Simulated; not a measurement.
# BP (F-43m): in-plane stress against strain, fitted and tested on a withheld row

System: BP (F-43m), 1 B and 1 P in the cell. From the study “BP (F-43m) under biaxial strain in the (001) plane”.

Method: DFT LDA, scalar-relativistic, plane waves, PAW; PAW set soft_1. Settings shared by all rows: cutoff 420 eV. The PAW files were made for PBE; the program adapts parts of them to the functional of the run, but their partial waves stay those of PBE, an approximation that was not tested in this session. Only the zone centre was solved, so an instability at another wavevector cannot show here.

Stress is positive in compression; energies are extrapolated to zero smearing, and E0 is that at rest; the axis is the normal of the plane; the edges not held and the atoms are relaxed in each cell.

Computed values, one withheld:

| strain (%) | in-plane stress (GPa) |
| --- | --- |
| -4 | 18.53 |
| -3 | 13.42 |
| -2 | 8.64 |
| -1 | 4.17 |
| 0 | 0.00 |
| 1 | ? |
| 2 | -7.52 |
| 3 | -10.89 |
| 4 | -14.03 |

Choose a law, fit it, and give the withheld in-plane stress (strain = 1 %).

**Law.** Hooke's law makes the stress proportional to the strain at first, and higher-order elasticity bends the line, so a cubic is fitted; stress is positive in compression. In symbols, σ = c0 + c1 x + c2 x² + c3 x³, x in %, with in-plane stress in GPa.

**Fit.** Least squares on 8 rows gives c0 = -0.0018832, c1 = -4.0292, c2 = 0.14073 and c3 = -0.0025456.

```
strain (%)  computed      fit  computed − fit
        -4     18.53   18.530           0.000
        -3     13.42   13.421          -0.001
        -2      8.64    8.640           0.000
        -1      4.17    4.171          -0.001
         0      0.00   -0.002           0.002
         2     -7.52   -7.518          -0.002
         3    -10.89  -10.892           0.002
         4    -14.03  -14.030           0.000
```

The slope at zero strain gives a biaxial modulus of −100 c1 = 403 GPa in the (001) plane.

**Prediction.** At strain = 1 % the law predicts -3.893 GPa. The computed value is -3.89 GPa, within one unit of its last digit of the prediction. The row lies between fitted rows, so this is an interpolation. The miss is of the size of the rounding of the printed values.

Wall times in the study that this comes from, which may hold more runs than are used here (LDA, BP, 2 atoms, cutoff 420 eV), all on 4 threads of Arm Neoverse N1, shared host:

| run | k-mesh | runs | wall time |
| --- | --- | --- | --- |
| cell relaxation | 10×10×10 | 1 | 3.3 s |
| cell relaxation | 12×12×12 | 9 | 3.5 to 9.9 s each |
| DFPT phonons | 12×12×12 | 9 | 17 to 56 s each |

[Logs are printed without paths, hosts, clocks, repeated set-up lines and the standing remarks that a program may print on its own settings, such as how far it seeks lower states.]

[Hosts, paths, dates, database ids (printed as entryN), source tags and the programs' standing remarks are cut or masked in the printed files.]
